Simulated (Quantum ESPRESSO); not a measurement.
**CuSiO3: parallel and opposed starts**

Does CuSiO3 prefer parallel or opposed moments, or none?

Method: PBE with U = 6 eV on Cu d (ortho-atomic projectors); plane waves with GBRV 1.5 PBE potentials, no spin-orbit coupling, in Quantum ESPRESSO 7.5.

Most raw output is cut from this account.

## 1. Starting point

Symmetry: Pmma, No. 51, orthorhombic system. The conventional cell has a = 8.958 Å, b = 2.860 Å, c = 4.918 Å, α = 90.00°, β = 90.00°, γ = 90.00°. Si has 4 O at 1.64 to 1.67 Å nearest. Nearest to Cu lie 4 O at 1.93 Å. Nearest to O lie 1 Si at 1.64 Å and 2 Cu at 1.93 Å. Nearest to O lie 2 Si at 1.67 Å. Farther neighbours and most contacts between anions are not listed.

The cell comes from Materials Project 2023-11-01, a database of computed structures, and need not be the stable phase.

## 2. Start 1: ferro ++

The signs are those of the starting moments on the seeded atoms, the atoms that are given a moment.

The input, pw.in:

```
&CONTROL
  calculation = 'scf'
  prefix = 'pwscf'
  outdir = './tmp'
  pseudo_dir = './pseudo'
  disk_io = 'nowf'
/
&SYSTEM
  ibrav = 0
  celldm(1) = 8
  nat = 10
  ntyp = 3
  ecutwfc = 40
  ecutrho = 280
  nbnd = 56
  occupations = 'smearing'
  smearing = 'fd'
  degauss = 0.00367493
  nspin = 2
  starting_magnetization(1) = 0
  starting_magnetization(2) = 0.0526
  starting_magnetization(3) = 0
/
&ELECTRONS
  conv_thr = 2d-08
  electron_maxstep = 150
  mixing_beta = 0.3
/
ATOMIC_SPECIES
Si     28.0850 si_pbe_v1.uspp.F.UPF
Cu     63.5460 cu_pbe_v1.2.uspp.F.UPF
O      15.9990 o_pbe_v1.2.uspp.F.UPF
CELL_PARAMETERS alat
   2.1160536620411    0.0000000000000    0.0000000000000
   0.0000000000000    0.6756368521424    0.0000000000000
   0.0000000000000    0.0000000000000    1.1617648820344
ATOMIC_POSITIONS crystal
Si      0.7500000000    0.5000000000    0.8778590000
Si      0.2500000000    0.5000000000    0.1221410000
Cu      0.5000000000    0.0000000000    0.5000000000
Cu      0.0000000000    0.0000000000    0.5000000000
O       0.5972540000    0.5000000000    0.6956570000
O       0.4027460000    0.5000000000    0.3043430000
O       0.9027460000    0.5000000000    0.6956570000
O       0.0972540000    0.5000000000    0.3043430000
O       0.2500000000    0.0000000000    0.9452320000
O       0.7500000000    0.0000000000    0.0547680000
K_POINTS automatic
4 8 6 0 0 0
HUBBARD {ortho-atomic}
U Cu-3d 6.0000
```

Command:

```
OMP_NUM_THREADS=1 mpirun -n 4 pw.x -nk 4 -in pw.in > pw.out
```

Run time: 1.7 min. Hardware: 4 MPI ranks of Intel Xeon 6975P-C (Granite Rapids), shared host; peak memory 1.2 GiB; 6.7 min of CPU time.

Spin moment in the atom's sphere by atom:

```tsv
atom	spin moment in the atom's sphere (μB)
Si1	0.004
Si2	0.004
Cu3	0.748
Cu4	0.748
O5	0.097
O6	0.097
O7	0.097
O8	0.097
O9	0.013
O10	0.013
```

This step gave:

```
smearing term TS       : 2.24e-10 eV
magnetization          : 2 μB
absolute magnetization : 2.161 μB
final state            : ferromagnetic
```

Spin density in the ac plane at fractional y = 0.500, with atoms of Si and O within 0.2 Å of it.

Values in e/Å³, 7 rows by 16 columns, each cell a mean:
```
0.00 0.00 0.00 0.00 0.00 0.00 0.00 0.00 0.00 0.00 0.00 0.00 0.00 0.00 0.00 0.00
0.00 0.00 0.00 0.00 0.00 0.00 0.00 0.00 0.01 0.06 0.02 0.00 0.00 0.01 0.06 0.02
0.00 0.00 0.00 0.00 0.00 0.00 0.00 0.00 0.02 0.13 0.02 0.00 0.00 0.00 0.11 0.05
0.00 0.02 0.00 0.00 0.00 0.00 0.01 0.00 0.00 0.00 0.00 0.00 0.00 0.00 0.00 0.00
0.02 0.16 0.02 0.00 0.00 0.00 0.14 0.06 0.00 0.00 0.00 0.00 0.00 0.00 0.00 0.00
0.00 0.02 0.02 0.00 0.00 0.01 0.02 0.00 0.00 0.00 0.00 0.00 0.00 0.00 0.00 0.00
0.00 0.00 0.00 0.00 0.00 0.00 0.00 0.00 0.00 0.00 0.00 0.00 0.00 0.00 0.00 0.00
```
Columns run along a (9.0 Å), rows up along c (4.9 Å). Atoms in or near the plane, at fractional coordinates: Si at (0.75, 0.88), Si at (0.25, 0.12), O at (0.60, 0.70), O at (0.40, 0.30), O at (0.90, 0.70), O at (0.10, 0.30).

Valence density in the ac plane at fractional y = 0.500, with atoms of Si and O within 0.2 Å of it. It is the smooth field of the valence electrons, not physical close to the nuclei.

Ten even steps from '0' (0.0 e/Å³) to '9' (6.6 e/Å³), each cell a mean:
```
0000000000000000000000000
0000000000000001101101100
0000000000000145310012541
0000000000000289510015982
0000000000000267310003762
0000000000000012100001210
0000000000000000000000000
0243100013420000000000000
1597200027951000000000000
0486200026840000000000000
0122100012210000000000000
0000001000000000000000000
0000000000000000000000000
```
Columns run along a (9.0 Å), rows up along c (4.9 Å). Atoms in or near the plane, at fractional coordinates: Si at (0.75, 0.88), Si at (0.25, 0.12), O at (0.60, 0.70), O at (0.40, 0.30), O at (0.90, 0.70), O at (0.10, 0.30).

## 3. Start 2: antiferro +−

pw.in, as its differences from that of step 2:

```diff
@@ -11,6 +11,6 @@
   nat = 10
-  ntyp = 3
+  ntyp = 4
   ecutwfc = 40
   ecutrho = 280
-  nbnd = 56
+  nbnd = 55
   occupations = 'smearing'
@@ -21,3 +21,4 @@
   starting_magnetization(2) = 0.0526
-  starting_magnetization(3) = 0
+  starting_magnetization(3) = -0.0526
+  starting_magnetization(4) = 0
 /
@@ -30,3 +31,4 @@
 Si     28.0850 si_pbe_v1.uspp.F.UPF
-Cu     63.5460 cu_pbe_v1.2.uspp.F.UPF
+Cu1    63.5460 cu_pbe_v1.2.uspp.F.UPF
+Cu2    63.5460 cu_pbe_v1.2.uspp.F.UPF
 O      15.9990 o_pbe_v1.2.uspp.F.UPF
@@ -39,4 +41,4 @@
 Si      0.2500000000    0.5000000000    0.1221410000
-Cu      0.5000000000    0.0000000000    0.5000000000
-Cu      0.0000000000    0.0000000000    0.5000000000
+Cu1     0.5000000000    0.0000000000    0.5000000000
+Cu2     0.0000000000    0.0000000000    0.5000000000
 O       0.5972540000    0.5000000000    0.6956570000
@@ -50,2 +52,3 @@
 HUBBARD {ortho-atomic}
-U Cu-3d 6.0000
+U Cu1-3d 6.0000
+U Cu2-3d 6.0000
```

It took 1.8 min on 4 MPI ranks; peak memory 1.2 GiB; 7.2 min of CPU time.

Spin moment in the atom's sphere by atom:

```tsv
atom	spin moment in the atom's sphere (μB)
Si1	0.000
Si2	0.000
Cu3	0.747
Cu4	-0.747
O5	0.096
O6	0.096
O7	-0.096
O8	-0.096
O9	0.000
O10	0.000
```

Numbers from this step:

```
smearing term TS       : 7.81e-11 eV
magnetization          : 0 μB
absolute magnetization : 2.138 μB
final state            : antiferromagnetic
```

Spin density in the ac plane at fractional y = 0.500, with atoms of Si and O within 0.2 Å of it.

Values in e/Å³, 7 rows by 16 columns, each cell a mean:
```
 0.00  0.00  0.00  0.00  0.00  0.00  0.00  0.00  0.00  0.00  0.00  0.00  0.00  0.00  0.00  0.00
 0.00  0.00  0.00  0.00  0.00  0.00  0.00  0.00  0.01  0.05  0.02  0.00  0.00 -0.01 -0.06 -0.02
 0.00  0.00  0.00  0.00  0.00  0.00  0.00  0.00  0.02  0.13  0.02  0.00  0.00  0.00 -0.11 -0.05
 0.00 -0.02  0.00  0.00  0.00  0.00  0.01  0.00  0.00  0.00  0.00  0.00  0.00  0.00  0.00  0.00
-0.02 -0.16 -0.02  0.00  0.00  0.00  0.14  0.06  0.00  0.00  0.00  0.00  0.00  0.00  0.00  0.00
 0.00 -0.02 -0.02  0.00  0.00  0.01  0.02  0.00  0.00  0.00  0.00  0.00  0.00  0.00  0.00  0.00
 0.00  0.00  0.00  0.00  0.00  0.00  0.00  0.00  0.00  0.00  0.00  0.00  0.00  0.00  0.00  0.00
```
Columns run along a (9.0 Å), rows up along c (4.9 Å). Atoms in or near the plane, at fractional coordinates: Si at (0.75, 0.88), Si at (0.25, 0.12), O at (0.60, 0.70), O at (0.40, 0.30), O at (0.90, 0.70), O at (0.10, 0.30).

Valence density in the ac plane at fractional y = 0.500, with atoms of Si and O within 0.2 Å of it. It is the smooth field of the valence electrons, not physical close to the nuclei.

Ten even steps from '0' (0.0 e/Å³) to '9' (6.6 e/Å³), each cell a mean:
```
0000000000000000000000000
0000000000000001101101100
0000000000000145310012541
0000000000000289510015982
0000000000000267310003762
0000000000000012100001210
0000000000000000000000000
0243100013420000000000000
1597200027951000000000000
0486200026840000000000000
0122100012210000000000000
0000001000000000000000000
0000000000000000000000000
```
Columns run along a (9.0 Å), rows up along c (4.9 Å). Atoms in or near the plane, at fractional coordinates: Si at (0.75, 0.88), Si at (0.25, 0.12), O at (0.60, 0.70), O at (0.40, 0.30), O at (0.90, 0.70), O at (0.10, 0.30).

## 4. Run 3, typed as no spin polarisation

pw.in, as its differences from that of step 3:

```diff
@@ -11,3 +11,3 @@
   nat = 10
-  ntyp = 4
+  ntyp = 3
   ecutwfc = 40
@@ -18,7 +18,2 @@
   degauss = 0.00367493
-  nspin = 2
-  starting_magnetization(1) = 0
-  starting_magnetization(2) = 0.0526
-  starting_magnetization(3) = -0.0526
-  starting_magnetization(4) = 0
 /
@@ -31,4 +26,3 @@
 Si     28.0850 si_pbe_v1.uspp.F.UPF
-Cu1    63.5460 cu_pbe_v1.2.uspp.F.UPF
-Cu2    63.5460 cu_pbe_v1.2.uspp.F.UPF
+Cu     63.5460 cu_pbe_v1.2.uspp.F.UPF
 O      15.9990 o_pbe_v1.2.uspp.F.UPF
@@ -41,4 +35,4 @@
 Si      0.2500000000    0.5000000000    0.1221410000
-Cu1     0.5000000000    0.0000000000    0.5000000000
-Cu2     0.0000000000    0.0000000000    0.5000000000
+Cu      0.5000000000    0.0000000000    0.5000000000
+Cu      0.0000000000    0.0000000000    0.5000000000
 O       0.5972540000    0.5000000000    0.6956570000
@@ -52,3 +46,2 @@
 HUBBARD {ortho-atomic}
-U Cu1-3d 6.0000
-U Cu2-3d 6.0000
+U Cu-3d 6.0000
```

Wall time 37 s (4 MPI ranks); peak memory 0.78 GiB; 2.4 min of CPU time.

This step gave:

* smearing term TS: 0.04761 eV
* final state: non-magnetic (no spin polarisation)

## 5. An input with a fault

As a test, an input with a fault in it is run.

pw.in, as its differences from that of step 4:

```diff
@@ -9,3 +9,2 @@
   ibrav = 0
-  celldm(1) = 8
   nat = 10
@@ -14,3 +13,3 @@
   ecutrho = 280
-  nbnd = 55
+  nbnd = 56
   occupations = 'smearing'
@@ -18,2 +17,6 @@
   degauss = 0.00367493
+  nspin = 2
+  starting_magnetization(1) = 0
+  starting_magnetization(2) = 0.0526
+  starting_magnetization(3) = 0
 /
@@ -21,3 +24,3 @@
   conv_thr = 2d-08
-  electron_maxstep = 150
+  electron_maxstep = 75
   mixing_beta = 0.3
@@ -28,7 +31,7 @@
 O      15.9990 o_pbe_v1.2.uspp.F.UPF
-CELL_PARAMETERS alat
-   2.1160536620411    0.0000000000000    0.0000000000000
-   0.0000000000000    0.6756368521424    0.0000000000000
-   0.0000000000000    0.0000000000000    1.1617648820344
-ATOMIC_POSITIONS crystal
+CELL_PARAMETERS angstrom
+   8.9581390000    0.0000000000    0.0000000000
+   0.0000000000    2.8602530000    0.0000000000
+   0.0000000000    0.0000000000    4.9182360000
+ATOMIC_POSITIONS angstrom
 Si      0.7500000000    0.5000000000    0.8778590000
```

Wall time 6.4 s (4 MPI ranks); peak memory 1.1 GiB.

The run ended with an error.

The program's message: “cdiaghg (190): S matrix not positive definite”

The fault put into the input: positions in crystal units declared as angstrom.

## 6. Energies of the orders

An order is kept where moments of 0.15 μB or more survive with the typed signs; meshes match where a doubled cell samples the same k points as the first cell.

Orders:

```tsv
start	final state	typed order kept	energy over the lowest (meV a seeded atom)	largest site moment (μB)	net moment (μB a cell of the first run)	mesh matched	CPU time (s)
ferro ++	ferromagnetic	yes	1.554	0.748	2	yes	400.2
antiferro +-	antiferromagnetic	yes	0	0.7469	0	yes	432
no spin polarisation	non-magnetic	-	700.9	0	0	yes	146.6
```

## 7. Occupations of the corrected shells in the lowest state

Occupations of the Hubbard shells:

```tsv
block	type	shell	spin	electrons	occupation numbers
3	Cu1	3d	up	4.95	0.979 0.992 0.992 0.993 0.994
3	Cu1	3d	down	4.217	0.273 0.974 0.990 0.990 0.991
4	Cu2	3d	up	4.217	0.273 0.974 0.990 0.990 0.991
4	Cu2	3d	down	4.95	0.979 0.992 0.992 0.993 0.994
```

## 8. Summary of results

| Item | Value |
| --- | --- |
| lowest state found | antiferromagnetic (from antiferro +-) |
| largest site moment | 0.747 μB |
| next state with moments | ferromagnetic, 1.55 meV a seeded atom higher |
| state without moments (under the same U) | 701 meV a seeded atom higher |

In words: The two lowest states lie so close that the mesh, the smearing, the functional or spin–orbit coupling could swap them. Under a U the spinless run pays the Hubbard penalty of a partly filled shell, so its energy overstates what forming the moments gains. Only these 3 starts were compared; other wavevectors, canted and longer-period orders were not.

[Logs and program files are shortened in this print: banners, set-up blocks, solver, clock and traceback lines can be left out without a mark of their own.]

[Logs are printed without paths, hosts, clocks, repeated set-up lines and the standing remarks that a program may print on its own settings, such as how far it seeks lower states.]

[Hosts, paths, dates, database ids (printed as entryN), source tags and the programs' standing remarks are cut or masked in the printed files.]

[Where a cell is said to come from a database of computed structures, the database is the Materials Project.]
